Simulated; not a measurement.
**The hydrogen interstitial H_i (8-fold void) in Be2C (Fm-3m) at charge +1**

How does the lattice of Be2C (Fm-3m) respond to H_i (8-fold void) at charge +1, and which states lie at the filling edge? The model is a cell of 81 host atoms with 1 H put in.

Program: an electronic-structure code. Level of theory: plane-wave PAW DFT, PBE; relaxation and single points of a defect supercell at fixed charge in a uniform background. Results are calculated unless marked as measured.

Most raw output is cut from this account.

### 1. The starting structure

The cell holds 82 atoms: 54 Be, 27 C and 1 H. Its edges and angles: a = 9.182 Å, b = 9.182 Å, c = 9.182 Å, α = 60.0°, β = 60.0°, γ = 60.0°. It derives from Be2C (space group Fm-3m). Nearest the centre at fractional (0.167, 0.833, 0.833): H82 at 0.00 Å, Be22 at 1.87 Å, Be16 at 1.87 Å, Be26 at 1.87 Å, Be53 at 1.87 Å, Be20 at 1.87 Å, Be79 at 1.87 Å, Be25 at 1.87 Å. The cell carries charge +1.

Coordinates:

The host's dielectric constants go in as inputs: 6.98 for the electrons alone, 14.93 with the ions, computed on the host (DFPT, PBE).

The cell's shortest repeat is 9.2 Å.

### 2. Relaxing the atoms, PBE

The atoms start from small random displacements, which break the site symmetry. Forces are taken at the zone centre alone. The cell holds 1 electron fewer than the neutral one, with a uniform background that keeps it neutral on the whole.

The input, qp1.relax/input.yaml:

```yaml
crystal:
  lattice:
    - [0.0, 2.16419706, 2.16419706]
    - [2.16419706, 0.0, 2.16419706]
    - [2.16419706, 2.16419706, 0.0]
  atoms:
    - { symbol: Be, position: [0.75, 0.75, 0.75] }
    - { symbol: Be, position: [0.25, 0.25, 0.25] }
    - { symbol: C, position: [0.0, 0.0, 0.0] }
  supercell: [3, 3, 3]
  defects:
    - { interstitial: { symbol: H, position: [0.166667, 0.833333, 0.833333] } }
total_charge: 1
basis:
  ecutwfc: 420
  xc_grid: 2
hamiltonian:
  xc: pbe
kpoints:
  mp_grid: { grid: [1, 1, 1] }
scf:
  occupations: { method: fixed }
  max_iter: 60
output:
  forces: true
  charged_corrections: { epsilon: 6.98, static_epsilon: 14.93 }
relax:
  f_tol: 0.02
  max_steps: 80
  random_displacement: { seed: 8768 }
checkpoint:
  write: "../qp1.relax.run"
  compress: false
  write_wavefunctions: true
  write_every: 100000
```

Started as:

```console
$ dft run input.yaml --threads 2 --pin off --max-ram 3768MiB --backend cpu --events-out ev --progress --plain --runs-dir out
```

Run time: 16 s. Hardware: 2 threads of Arm Neoverse V2, shared host; peak memory 0.62 GiB.

Residual by cycle:

cycle, log10 residual and a bar from the least value:
```
        1        0.6 ##############################
        6       -0.2 ################
       12       -1.0 
       17       -0.4 ###########
       22       -0.4 ############
       28       -0.4 ############
       33       -0.8 ###
       39       -0.3 ############
       44       -0.6 ########
       49       -0.6 ########
       55       -0.5 #########
       60       -0.4 ###########
```

After 60 cycles the residual stands at 0.39, against 0.052 at cycle 31 and a least value of 0.046. The cap of 60 cycles in the input ended the loop.

The program's message: “Error: did not converge after 60 iterations: dr2 = 3.92e-1 (threshold 1.00e-5), under the density mixer `msr1`, which `scf.mixing.algorithm: auto` chose by the deck's other keys (type `scf.mixing.algo …”

### 3. Relaxation

Run again with a Fermi–Dirac width of 0.01 eV in place of fixed occupations.

qp1.relax_smeared/input.yaml, as its differences from qp1.relax/input.yaml of step 2:

```diff
@@ -21,3 +21,3 @@
 scf:
-  occupations: { method: fixed }
+  occupations: { method: fermi_dirac, width: 0.01 }
   max_iter: 60
@@ -31,3 +31,3 @@
 checkpoint:
-  write: "../qp1.relax.run"
+  write: "../qp1.relax_smeared.run"
   compress: false
```

Elapsed: 51 s, on 2 threads; peak memory 0.68 GiB; 97 s of CPU time.

Relaxation path:

```tsv
step	energy less that of the first step (eV)	largest force component (eV/Å)
1	0.0000	2.0824
2	-3.0484	1.0195
3	-4.3697	0.3011
4	-3.7996	0.7578
5	-4.4182	0.0925
6	-4.4309	0.0992
7	-4.4373	0.0517
8	-4.4392	0.0208
9	-4.4378	0.0361
10	-4.4395	0.0083
```

Relaxation steps 4, 9 were tried and not accepted.

The atoms that moved most (Å, from the sites as typed, ahead of the random displacement, the mean shift of all atoms taken out):

```tsv
atom	dx	dy	dz	length
Be26	0.045	0.045	0.045	0.079
Be25	-0.045	-0.045	-0.045	0.078
C3	0.054	0.000	0.000	0.054
C36	0.000	0.000	0.053	0.053
C9	0.000	-0.053	0.000	0.053
C21	0.000	0.000	-0.053	0.053
C48	0.000	0.053	0.000	0.053
C54	-0.053	0.000	0.000	0.053
```

The largest force component ends at 0.0083 eV/Å, within the tolerance of 0.02 eV/Å. The energy fell by 4.44 eV, counted from the randomly displaced start.

Neighbours of H82 at the end:

```tsv
atom	distance (Å)
Be26	1.796
Be25	1.796
Be8	1.831
Be20	1.833
Be79	1.833
Be53	1.834
Be22	1.834
Be16	1.836
```

### 4. Single point on the relaxed structure

The relaxed structure is kept and the sampling changed to a 2×2×2 shifted mesh. This run also reports how far each state near the gap is spread.

The sampling is now a 2×2×2 shifted mesh.

The input, qp1.point/input.yaml:

```yaml
crystal:
  checkpoint: "../qp1.relax_smeared.run"
  host: checkpoint
total_charge: 1
basis:
  ecutwfc: 420
  xc_grid: 2
hamiltonian:
  xc: pbe
kpoints:
  mp_grid: { grid: [2, 2, 2], shift: [0.5, 0.5, 0.5] }
scf:
  occupations: { method: fermi_dirac, width: 0.01 }
  max_iter: 60
output:
  forces: true
  eigenvalues: true
  charged_corrections:
    epsilon: 6.98
    static_epsilon: 14.93
    defect_position: [0.166667, 0.833333, 0.833333]
  eigenstates: { localisation: true }
  populations: true
  band_densities: [{ bands: [v1, v1] }, { bands: [c1, c1] }]
  write_density: true
  write_potential: true
  volumetric_format: npy
  elf: true
checkpoint:
  read: "../qp1.relax_smeared.run"
  write: "../qp1.point.run"
  compress: false
  write_wavefunctions: false
  write_every: 100000
```

It took 76 s on 2 threads; peak memory 1.4 GiB; 2.5 min of CPU time.

Under PBE at a 2×2×2 shifted mesh the largest force component on this structure is 0.76 eV/Å, so it isn't at rest in these settings.

From eigenstates.tsv, first k-point; energies on the run's zero. The participation number counts the atoms that a state is spread over, of 82; bands count from 0.

```tsv
spin	band	energy (eV)	occupation	participation	largest share on	share
both	101	8.228	2.00	41.6	C81	0.05
both	102	8.255	2.00	36.5	C27	0.08
both	103	8.425	2.00	54.2	C18	0.03
both	104	8.425	2.00	54.2	C81	0.03
both	105	8.682	2.00	51.9	H82	0.04
both	106	9.016	2.00	12.5	H82	0.25
both	107	9.338	0.13	46.9	C69	0.03
both	108	9.338	0.13	46.9	C69	0.03
both	109	11.961	0.00	79.9	C57	0.01
both	110	11.961	0.00	79.9	C24	0.02
both	111	12.365	0.00	74.1	Be29	0.02
```

Löwdin populations of the atoms near the centre, and their excess over far atoms of the same element, which can also hold differences between inequivalent host sites (the log counts sites from 0):

```tsv
atom	distance from the centre (Å)	electrons	excess
H82	0.00	1.396	-
Be25	1.80	0.554	0.005
Be26	1.80	0.554	0.005
Be8	1.83	0.555	0.006
Be22	1.83	0.555	0.006
Be79	1.83	0.555	0.006
Be53	1.83	0.555	0.006
Be20	1.84	0.555	0.006
```

Electrostatic potential energy in the ac plane at fractional y = 0.833, through the centre, with atoms of H within 0.45 Å of it. With pseudopotentials it is smooth inside the atoms' cores, unlike the true potential.

Ten even steps from '0' (-7 eV) to '9' (11 eV), each cell a mean:
```
67666411577777412677777312
47777620278998620478998510
57743663368999864579999853
67720277668999987778999986
55661167656899998667999987
31367677512689998523799997
50047777620378888610478887
75346545653467656753467667
77777510477777512677776313
68998730268998620478998511
68999975468999864579999854
78999998778999987778999987
66899998767899998667999997
32589998633689998523799997
40168888730378888610478887
75357656764467656753467667
77777621577777412677776313
68998740268998620478998511
68999975468999864579999854
78999998778999987778999987
66899998767899998667999997
42579998633689998524799987
40157888730378888610478887
63246656764467656753477656
```
Columns run along a (9.2 Å; values clipped at the 3rd and 97th percentile), rows up along c (9.2 Å). Atoms in or near the plane, at fractional coordinates: H at (0.17, 0.83).

ELF in the ac plane at fractional y = 0.833, through the centre, with atoms of H within 0.45 Å of it. It is the smooth field of the valence electrons, not physical close to the nuclei.

Ten even steps from '_' (0.03) to '@' (0.98), each cell a mean:
```
--::::::----======----------========----------======
--::--==--::--====--::....::--======--......::--====
--::==%%##++::------..______..::====::..______..----
--::==%%@@%%==::----::________..------..________::--
------**@@@@**--------..______..::----::..______..--
==------==**==::----==--..____..::======::..____..--
====----::::::::--======--::::::--========--::::::--
--====--------------====----------========----------
------------======----------========----------======
--::......::--====--::....::--==++==--......::--====
--::..____..::--==--..______..--====::..______::--==
--::..______..::----::________..------..________::--
==--::________::------..______..::----::..______..--
====--::..__..::--====--..____..::======::..____..--
==++==--::::::::--==++==--::::::--====++==--::::::--
========----------========----------======----------
------------======----------========----------======
--::......::--====--::....::--======--......::--====
--::..____..::--==--..______..::====::..______::--==
--::..______..::----::________..------..________::--
==--::________::--==--..______..::----::..______..--
====--::..__..::--====--..____..::======::..____..--
======--::::::::--==++==--::::::--==++++==--::::::--
------------------========--------========----------
```
Columns run along a (9.2 Å), rows up along c (9.2 Å). Atoms in or near the plane, at fractional coordinates: H at (0.17, 0.83).

Valence density in the ac plane at fractional y = 0.833, through the centre, with atoms of H within 0.45 Å of it. It is the smooth field of the valence electrons, not physical close to the nuclei.

Ten steps, logarithmic in the rise over the least value, from '_' (0.1 e/Å³) to '@' (1.3 e/Å³), each cell a mean:
```
********************++++++**********++++++++********
******************++========++******++======++******
******%%%%##******++==--::::==++****++==::::--==++**
******%%@@%%********++--..__::==++**++==::__..--++**
******##@@%%##******++==::..::--++****++==::..::==++
**********##**********++==----==++******++==----==++
************************++++++++++********++++++++++
****************************************************
**++++++++**********++++++**********++++++++********
**++======++******++++======++******++======++******
**++--::::--++****++==--::::==++****++==::::--==****
**++==..__..==++****++--____::==++**++==::__..--++**
****++--....--==****++==::..::--++****++==::..::==++
******++------==******++==----==++******++==----==++
********++++++++**********++++++++********++++++++++
****************************************************
**++++++++**********++++++**********++++++++********
**++======++******++++======++******++======++******
**++--::::--++****++==--::::==++****++==::::--==****
**++--..__::==++****++--..__::==++**++==::__..--++**
****++--....--==****++==::..::--++****++==::..::==++
******++------==******++==----==++******++==----==++
********++++==++**********++++++++********++++==++++
****************************************************
```
Columns run along a (9.2 Å), rows up along c (9.2 Å). Atoms in or near the plane, at fractional coordinates: H at (0.17, 0.83).

From the caveats of place-levels on the PBE run of this state at a 2×2×2 shifted mesh, each cut to its opening words:

- charge +1: how wide its charge is, is not read beside other atoms or cores, and a band state would take no correction
- charge +1: a band-filling correction moves a carrier to the host's band edge, which changes its energy by -0.572 eV
- charge +1: the host's ions (past the first shell or, of a walk that freed a part, those that it held) aren't shown at rest: they stand up to 0.022 Å off their sites, 0.13 [...]
- charge +1: its sublattices stand up to 0.0158 Å off the host's, which by the two runs' forces adds about +0.12 eV to its energy against the host's, and moves the band [...]
- charge +1: its displacements don't fall off away from the defect: farther atoms stand 0.016 Å off the host's places

### 5. Outcome

```yaml
charge: +1
total_moment: none, the run has no spin polarisation
energy_gained_in_the_first_finished_relaxation_of_this_state_as_set_up: 4.44 eV, from the start as set up
largest_displacement_from_the_places_given_at_the_start: 0.08 Å
neighbours_of_h82: Be 1.80, Be 1.80, Be 1.83, Be 1.83, Be 1.83, Be 1.83, Be 1.83, Be 1.84 Å
states_at_the_filling_edge: filled in part
```

At charge +1 the cell relaxes by 4.44 eV from its start (a figure that depends in part on that start) in its first finished relaxation; after the last one (PBE) atoms stand up to 0.08 Å from the places given at the start. place-levels (PBE) holds charge +1 at 0 μB, and puts (+1/0) at 0.00 eV (with band filling) above the valence top, with a gap of 1.17 eV. The energy fell by 4.439 eV from the randomly displaced start; against the sites as typed, Be26 ends farthest off, by 0.08 Å, once the mean shift is taken out. Under PBE at a 2×2×2 shifted mesh, some levels at the filling edge are filled in part, under a smearing of 0.01 eV. Under PBE at a 2×2×2 shifted mesh, the place-levels run that reads this state adds a band-filling term of -0.57 eV, which it does where it finds carriers beyond a band edge of the host. Fixed occupations did not converge here, and a width of 0.01 eV did. Filled and empty levels lie under 1 eV apart, and no spin-polarised run was made, so a triplet could lie lower. Keep in mind: PBE makes the gap too small and tends to spread out bound carriers; force components of up to 0.76 eV/Å remain in a run at the final settings.

[Logs are printed without paths, hosts, clocks, repeated set-up lines and the standing remarks that a program may print on its own settings, such as how far it seeks lower states.]

[Hosts, paths, dates, database ids (printed as entryN), source tags and the programs' standing remarks are cut or masked in the printed files.]

[A defect's name tells the site on which it was built; relaxed atoms can leave that site.]

[For some hosts the program warned that the k-mesh of the response run may be too coarse for force constants and the static dielectric constant; such warnings are not shown here.]
